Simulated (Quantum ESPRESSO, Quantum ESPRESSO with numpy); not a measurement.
## What limits the mobility in AgBr

Aim: how strongly do carriers in AgBr couple to the lattice, and what mobility can be expected? The cell was relaxed beforehand at this level; its volume lies 8.0 % under that of the starting entry.

Calculated with Quantum ESPRESSO 7.5; DFT LDA, scalar-relativistic, plane waves, PseudoDojo norm-conserving pseudopotentials.

The database entry behind the starting cell differs from later determinations by our own check (about 0.6 % short of the room-temperature cell), so it need not match the best structure at ambient conditions.

### Step 1. The structure

Symmetry: Fm-3m, No. 225, cubic system. Conventional cell: a = 5.583 Å, b = 5.583 Å, c = 5.583 Å, α = 90.00°, β = 90.00°, γ = 90.00°. Ag has 6 Br at 2.79 Å nearest. Nearest to Br lie 6 Ag at 2.79 Å. Farther neighbours and most contacts between anions are not listed.

### Step 2. Ground state

The self-consistent density of the unstrained cell, on which its band runs build.

scf.in reads:

```
&CONTROL
  calculation = 'scf'
  prefix      = 'x'
  outdir      = './tmp'
  pseudo_dir  = './pseudo'
  tprnfor     = .true.
  tstress     = .true.
/
&SYSTEM
  ibrav       = 0
  nat         = 2
  ntyp        = 2
  ecutwfc     = 86.0
  occupations = 'fixed'
  nbnd        = 15
/
&ELECTRONS
  conv_thr         = 1.0d-12
  mixing_beta      = 0.7
  electron_maxstep = 100
/
ATOMIC_SPECIES
 Ag    107.8682  Ag.upf
 Br     79.9040  Br.upf
CELL_PARAMETERS angstrom
     0.000000000    2.791655800    2.791655800
     2.791655800    0.000000000    2.791655800
     2.791655800    2.791655800    0.000000000
ATOMIC_POSITIONS crystal
 Ag     0.000000000   0.000000000   0.000000000
 Br     0.500000000   0.500000000   0.500000000
K_POINTS automatic
 10 10 10 0 0 0
```

The run is started by

```
$ OMP_NUM_THREADS=1 mpirun -n 4 pw.x -nk 4 -in scf.in > scf.out
```

What it wrote:

```text
Program PWSCF v.7.5

     This program is part of the open-source Quantum ESPRESSO suite
     for quantum simulation of materials; please cite
         "P. Giannozzi et al., J. Phys.:Condens. Matter 21 395502 (2009);
         "P. Giannozzi et al., J. Phys.:Condens. Matter 29 465901 (2017);
         "P. Giannozzi et al., J. Chem. Phys. 152 154105 (2020);
     in publications or presentations arising from this work. More details at

     Message from routine setup:
[...]
Total force =     0.000000     Total SCF correction =     0.000000

     Computing stress (Cartesian axis) and pressure

          total   stress  (Ry/bohr**3)                   (kbar)     P=       -0.12
  -0.00000081  -0.00000000  -0.00000000           -0.12       -0.00       -0.00
  -0.00000000  -0.00000081  -0.00000000           -0.00       -0.12       -0.00
  -0.00000000  -0.00000000  -0.00000081           -0.00       -0.00       -0.12

     Writing all to output data dir ./tmp/x.save/ :
     XML data file, charge density, pseudopotentials, collected wavefunctions

   JOB DONE.
[key lines of the parts left out:]
!    total energy              =    -341.57392380 Ry
convergence has been achieved in  10 iterations
```

It took 15 s on 4 MPI ranks of Arm Neoverse V1, shared host; peak memory 0.08 GiB; 61 s of CPU time.

This step gave:

* free energy: -4647.3500 eV
* energy per atom: -2323.6750 eV
* volume per atom: 21.76 Å³
* pressure: -0.01200 GPa
* gap on the ground-state mesh: 0.3803 eV

At this level the gap is 0.38 eV on the k-mesh of the self-consistent run, which can miss the band edges.

### Step 3. Curvature at the band edges

Central differences along 13 directions give the curvature at each extremum. Two step lengths are used, which the caption names.

bands.in reads:

```
&CONTROL
  verbosity = 'high'
  calculation = 'bands'
  prefix      = 'x'
  outdir      = './tmp'
  pseudo_dir  = './pseudo'
/
&SYSTEM
  nbnd = 21
  ibrav       = 0
  nat         = 2
  ntyp        = 2
  ecutwfc     = 86.0
  occupations = 'fixed'
/
&ELECTRONS
  diago_full_acc = .true.
  diago_thr_init = 1.0d-9
  conv_thr         = 1.0d-12
  mixing_beta      = 0.7
  electron_maxstep = 100
/
ATOMIC_SPECIES
 Ag    107.8682  Ag.upf
 Br     79.9040  Br.upf
CELL_PARAMETERS angstrom
     0.000000000    2.791655800    2.791655800
     2.791655800    0.000000000    2.791655800
     2.791655800    2.791655800    0.000000000
ATOMIC_POSITIONS crystal
 Ag     0.000000000   0.000000000   0.000000000
 Br     0.500000000   0.500000000   0.500000000
K_POINTS crystal
 159
   0.000000000  0.000000000  0.000000000 1
   0.000000000  0.003554447  0.003554447 1
   0.003554447  0.000000000  0.003554447 1
   0.003554447  0.003554447  0.000000000 1
   0.002513373  0.002513373  0.005026747 1
  -0.002513373  0.002513373  0.000000000 1
   0.002513373  0.005026747  0.002513373 1
  -0.002513373  0.000000000  0.002513373 1
      [... 151 more points cut here ...]
```

The run is started by

```
$ OMP_NUM_THREADS=1 mpirun -n 4 pw.x -nk 4 -in bands.in > bands.out
```

What it wrote:

```text
[banner, memory and clock lines left out]
Program PWSCF v.7.5

     Atomic positions and unit cell read from directory:
     ./tmp/x.save/

     Message from routine setup:
     using ibrav=0 with symmetry is DISCOURAGED, use correct ibrav instead

     G-vector sticks info

     bravais-lattice index     =            0
     lattice parameter (alat)  =       7.4606  a.u.
     unit-cell volume          =     293.6380 (a.u.)^3
     number of atoms/cell      =            2
     number of atomic types    =            2
     number of electrons       =        26.00
[...]
19.2354  20.1328  21.2676  21.2778  21.2778

          k = 0.0000 0.0050-0.0000 (  3839 PWs)   bands (ev):

[...]
19.2354  20.1328  21.2676  21.2778  21.2778

          k =-0.0000 0.0000 0.0050 (  3839 PWs)   bands (ev):

[...]
19.2354  20.1328  21.2676  21.2778  21.2778

     [... levels at further points cut ...]
          k =-0.3245-0.3826 0.3245 (  3944 PWs)   bands (ev):

   -80.9280 -44.5246 -44.5222 -44.5222  -5.7421   3.3272   4.6015   4.6114
     6.5232   6.5313   6.9143   9.3176   9.3440  12.7502  15.4923  15.8867
    16.5636  21.5740  22.6866  22.7072  24.0788

     XML data file, pseudopotentials, collected wavefunctions
```

The job ended after 27 s (4 MPI ranks; peak memory 0.09 GiB).

Numbers from this step:

```yaml
gap: 0.3804 eV
least_direct_gap_at_the_extrema: 2.623 eV
```

Principal masses from central differences at 0.008 and 0.03 1/Å; none where several bands meet, where no mass tensor could be fitted or where the gap at the point is too small for a parabola; 0.04 and 0.08 1/Å away from Γ, extrapolated to zero step, since the plane-wave count jumps with k. Band extrema:

| band | point | k1 | k2 | k3 | valleys in the zone | degeneracy | E - E_VBM (eV) | direct gap there (eV) | m1 (m_e) | m2 (m_e) | m3 (m_e) | DOS mass of one valley (m_e) | conductivity mass (m_e) | non-parabolicity (1/eV) |
| --- | --- | --- | --- | --- | --- | --- | --- | --- | --- | --- | --- | --- | --- | --- |
| conduction | Γ | 0 | 0 | 0 | 1 | 1 | 0.3804 | 2.623 | 0.174 | 0.174 | 0.174 | 0.174 | 0.174 | - |
| conduction | X | 0 | -0.5 | -0.5 | 3 | 1 | 1.158 | 3.731 | 0.288 | 0.288 | 0.456 | 0.336 | 0.328 | - |
| valence | L | 0 | 0 | -0.5 | 4 | 2 | 0 | 3.26 | - | - | - | - | - | - |

The refined gap is 0.380 eV, within a few meV of the value on the ground-state mesh.

### Step 4. Deformation potentials

Levels of different cells share no zero. Differences between bands need none; single edges are taken against the potential at the nuclei and a deep semicore band.

This step: DFT LDA, scalar-relativistic, plane waves, PseudoDojo norm-conserving pseudopotentials (Quantum ESPRESSO with numpy post-processing).

This step gave:

* bulk modulus: 63.7 GPa
* conduction volume potential: -4.402 eV, from the deepest semicore band
* valence volume potential: -4.111 eV, from the deepest semicore band
* C11: 97.2 GPa
* C12: 46.7 GPa
* C44: 7.4 GPa
* effective acoustic potentials: 4.4 eV, electrons, as the scattering model takes them: the volume part, with a shear part where a uniaxial potential or b and d were obtained; below cubic symmetry the r.m.s. over the strain directions that were run, each counted once
* volume deformation potential of the gap: -0.29 eV, dE_gap/dlnV
* pressure coefficient of the gap: 4.6 meV/GPa

Central differences at +-0.01; hydro per unit volume strain; trig: xy = yz = xz; mean over a degenerate set; potential at the nuclei: smooth potential under a Gaussian of 0.2 Å, mean over atoms; neither reference gives absolute potentials. Deformation, by row:

| strain | band | point | kx (Å⁻¹) | ky (Å⁻¹) | kz (Å⁻¹) | dE/d(strain), from the electrostatic potential at the nuclei (eV) | the same from the deepest semicore band (eV) | lowest branch less the mean (eV) | highest branch less the mean (eV) |
| --- | --- | --- | --- | --- | --- | --- | --- | --- | --- |
| hydro | conduction | Γ | 0 | 0 | 0 | -4.343 | -4.402 | - | - |
| hydro | valence | L | -0.563 | 0.563 | -0.563 | -4.053 | -4.111 | 0 | 0 |
| zz | conduction | Γ | 0 | 0 | 0 | -4.343 | -4.403 | - | - |
| zz | valence | L | -0.563 | 0.563 | -0.563 | -4.051 | -4.111 | -3.466 | 3.466 |
| trig | conduction | Γ | 0 | 0 | 0 | -0.004 | -0.003 | - | - |
| trig | valence | L | -0.563 | 0.563 | -0.563 | 0.297 | 0.298 | -1.934 | 1.934 |
| trig | valence | L | -0.563 | -0.563 | -0.563 | -0.878 | -0.877 | 0 | 0 |

One per cent more volume, by uniform scaling, moves the gap of 0.38 eV by -3 meV.

### Step 5. Linear response at Γ

Polar scattering is set by the two dielectric constants and the longitudinal optical modes, which linear response at the zone centre gives.

This step: DFT LDA, scalar-relativistic, plane waves, PseudoDojo norm-conserving pseudopotentials (Quantum ESPRESSO 7.5).

ph.in reads:

```
phonons
&INPUTPH
  prefix = 'x'
  outdir = './tmp'
  fildyn = 'g.dyn'
  tr2_ph = 1.0d-16
  epsil  = .true.
/
0.000000000 0.000000000 0.000000000
```

scf.in is that of step 2.

The run is started by

```
$ OMP_NUM_THREADS=1 mpirun -n 4 ph.x -nk 4 -in ph.in > ph.out
```

What it wrote:

```text
[banner, memory and clock lines left out]
Program PHONON v.7.5

     ./tmp/x.save/

     IMPORTANT: XC functional enforced from input :
     Exchange-correlation= PW
                           (   1   4   0   0   0   0   0)
     Any further DFT definition will be discarded
     Please, verify this is what you really want

     G-vector sticks info

     Reading collected, re-writing distributed wavefunctions in ./tmp/

     Number and degeneracy of irreps per q-point
       N         xq(1)         xq(2)         xq(3)   N irreps
[...]
freq (    1) =      -0.075417 [THz] =      -2.515637 [cm-1]
     freq (    2) =      -0.075417 [THz] =      -2.515637 [cm-1]
     freq (    3) =      -0.075417 [THz] =      -2.515637 [cm-1]
     freq (    4) =       2.902823 [THz] =      96.827749 [cm-1]
     freq (    5) =       2.902823 [THz] =      96.827749 [cm-1]
     freq (    6) =       2.902823 [THz] =      96.827749 [cm-1]
 **************************************************************************

     Mode symmetry, O_h (m-3m)  point group:

     freq (   1-   3) =         -2.5  [cm-1]   --> T_1u G_15  G_4- I
     freq (   4-   6) =         96.8  [cm-1]   --> T_1u G_15  G_4- I
```

It took 6.6 min on 4 MPI ranks; peak memory 0.29 GiB; 26 min of CPU time.

Numbers from this step:

* Γ frequencies: -2.52, -2.52, -2.52, 96.83, 96.83, 96.83 cm⁻¹ (negative: imaginary), no sum rule, no LO-TO term
* Γ symmetry: T_1u G_15 G_4- I, T_1u G_15 G_4- I, T_1u G_15 G_4- I, T_1u G_15 G_4- I, T_1u G_15 G_4- I, T_1u G_15 G_4- I

ε∞:

```
6.94 0.00 0.00
0.00 6.94 0.00
0.00 0.00 6.94
```

Born charge (rows field, columns displacement), before the sum rule (e), principal values of the symmetric part by kind of site:

| atom | atoms with these values | low | middle | high | mean |
| --- | --- | --- | --- | --- | --- |
| Ag1 | 1 | 1.51 | 1.51 | 1.51 | 1.51 |
| Br2 | 1 | -1.51 | -1.51 | -1.51 | -1.51 |

In full for Br2:

```
-1.51  0.00  0.00
 0.00 -1.51  0.00
 0.00  0.00 -1.51
```

Normalised displacements of the dynamical-matrix file; no sum rule. The modes at Γ (shares of kinetic energy by element, %):

| mode | frequency (cm⁻¹) | symmetry | Ag % | Br % |
| --- | --- | --- | --- | --- |
| 1 | -2.5 | T_1u G_15 G_4- I | 57 | 43 |
| 2 | -2.5 | T_1u G_15 G_4- I | 57 | 43 |
| 3 | -2.5 | T_1u G_15 G_4- I | 57 | 43 |
| 4 | 96.8 | T_1u G_15 G_4- I | 43 | 57 |
| 5 | 96.8 | T_1u G_15 G_4- I | 43 | 57 |
| 6 | 96.8 | T_1u G_15 G_4- I | 43 | 57 |

Displacements in mode 5 (96.8 cm⁻¹), the largest set to 1:
```
Ag1 -0.74  0.01  0.57
Br2  1.00 -0.01 -0.77
```

The ε∞ is isotropic, 6.94. Mean Born charge (rows field, columns displacement), before the sum rule: Ag1 1.51, Br2 -1.51 e.

### Step 6. Modes, infrared intensities and the static constant

The dynamical matrix is diagonalised with the sum rule, and the modes' dipoles give the ionic part of the static constant.

dynmat.in reads:

```
&INPUT
  fildyn = 'g.dyn'
  asr    = 'simple'
  fileig = 'dynmat.eig'
  lperm  = .true.
/
```

The run is started by

```
$ dynmat.x -in dynmat.in > dynmat.out
```

What it wrote:

```text
[banner, memory and clock lines left out]
Program DYNMAT v.7.5

     Reading Dynamical Matrix from file g.dyn
     ...Force constants read
     ...epsilon and Z* read
     A direction for q was not specified:TO-LO splitting will be absent

     Polarizability (A^3 units)
     multiply by 0.335402 for Clausius-Mossotti correction
        20.583521    0.000000    0.000000
         0.000000   20.583521    0.000000
         0.000000    0.000000   20.583521

     IR activities are in (D/A)^2/amu units

# mode   [cm-1]    [THz]      IR
    1     -0.00   -0.0000    0.0000
    2     -0.00   -0.0000    0.0000
    3     -0.00   -0.0000    0.0000
    4     96.85    2.9036    1.1471
    5     96.85    2.9036    1.1471
    6     96.85    2.9036    1.1471

Electronic dielectric permittivity tensor (relative, adimensional)
[...]
... with zone-center polar mode contributions
[...]
0.000000   12.938208    0.000000
         0.000000    0.000000   12.938208
```

Elapsed: 0.45 s, on 1 thread; peak memory 0.29 GiB.

Numbers from this step:

| Property | Result |
| --- | --- |
| frequencies | 0, 0, 0, 96.85, 96.85, 96.85 cm⁻¹ |

Unit eigenvectors of the mass-weighted matrix after the sum rule; no LO-TO term. Modes at Γ, with each element's share of the kinetic energy:

| mode | frequency (cm⁻¹) | symmetry | Ag % | Br % |
| --- | --- | --- | --- | --- |
| 1 | 0.0 | T_1u G_15 G_4- I | 57 | 43 |
| 2 | 0.0 | T_1u G_15 G_4- I | 57 | 43 |
| 3 | 0.0 | T_1u G_15 G_4- I | 57 | 43 |
| 4 | 96.8 | T_1u G_15 G_4- I | 43 | 57 |
| 5 | 96.8 | T_1u G_15 G_4- I | 43 | 57 |
| 6 | 96.8 | T_1u G_15 G_4- I | 43 | 57 |

Each mode apart, no LO-TO term. Lines of the infrared spectrum (strongest = 100):

| position (cm⁻¹) | lines merged | label | IR intensity, relative |
| --- | --- | --- | --- |
| 97 | 3 | T_1u G_15 G_4- I | 100 |

ε₀ (ions relaxed, fixed cell):

```
12.94  0.00  0.00
 0.00 12.94  0.00
 0.00  0.00 12.94
```

The highest mode in this list at Γ, 96.8 cm⁻¹, has its largest share on Br (57 % of the kinetic energy). The strongest infrared line lies at 97 cm⁻¹ (T_1u G_15 G_4- I).

### Step 7. Zone-centre modes with the field of longitudinal waves

dynmat.in reads:

```
&INPUT
  fildyn = 'g.dyn'
  asr    = 'simple'
  fileig = 'dynmat.eig'
  q(1)   = 1.0
  q(2)   = 0.0
  q(3)   = 0.0
/
```

The run is started by

```
$ dynmat.x -in dynmat.in > dynmat.out
```

What it wrote:

```text
[banner, memory and clock lines left out]
Program DYNMAT v.7.5

     Reading Dynamical Matrix from file g.dyn
     ...Force constants read
     ...epsilon and Z* read

     Polarizability (A^3 units)
     multiply by 0.335402 for Clausius-Mossotti correction
        20.583521    0.000000    0.000000
         0.000000   20.583521    0.000000
         0.000000    0.000000   20.583521

     IR activities are in (D/A)^2/amu units

# mode   [cm-1]    [THz]      IR
    1     -0.00   -0.0000    0.0000
    2     -0.00   -0.0000    0.0000
    3      0.00    0.0000    0.0000
    4     96.85    2.9036    1.1471
    5     96.85    2.9036    1.1471
    6    132.20    3.9633    1.1471
```

The job ended after 0.45 s (1 thread; peak memory 0.29 GiB).

This step gave:

```yaml
frequencies: 0, 0, 0, 96.85, 96.85, 132.2 cm⁻¹
```

[end of part 1 of 2]

[Launcher and loader lines and one remark on files are left out of these logs.]

[Logs are printed without paths, hosts, clocks, repeated set-up lines and the standing remarks that a program may print on its own settings, such as how far it seeks lower states.]

[Hosts, paths, dates, database ids (printed as entryN), source tags and the programs' standing remarks are cut or masked in the printed files.]
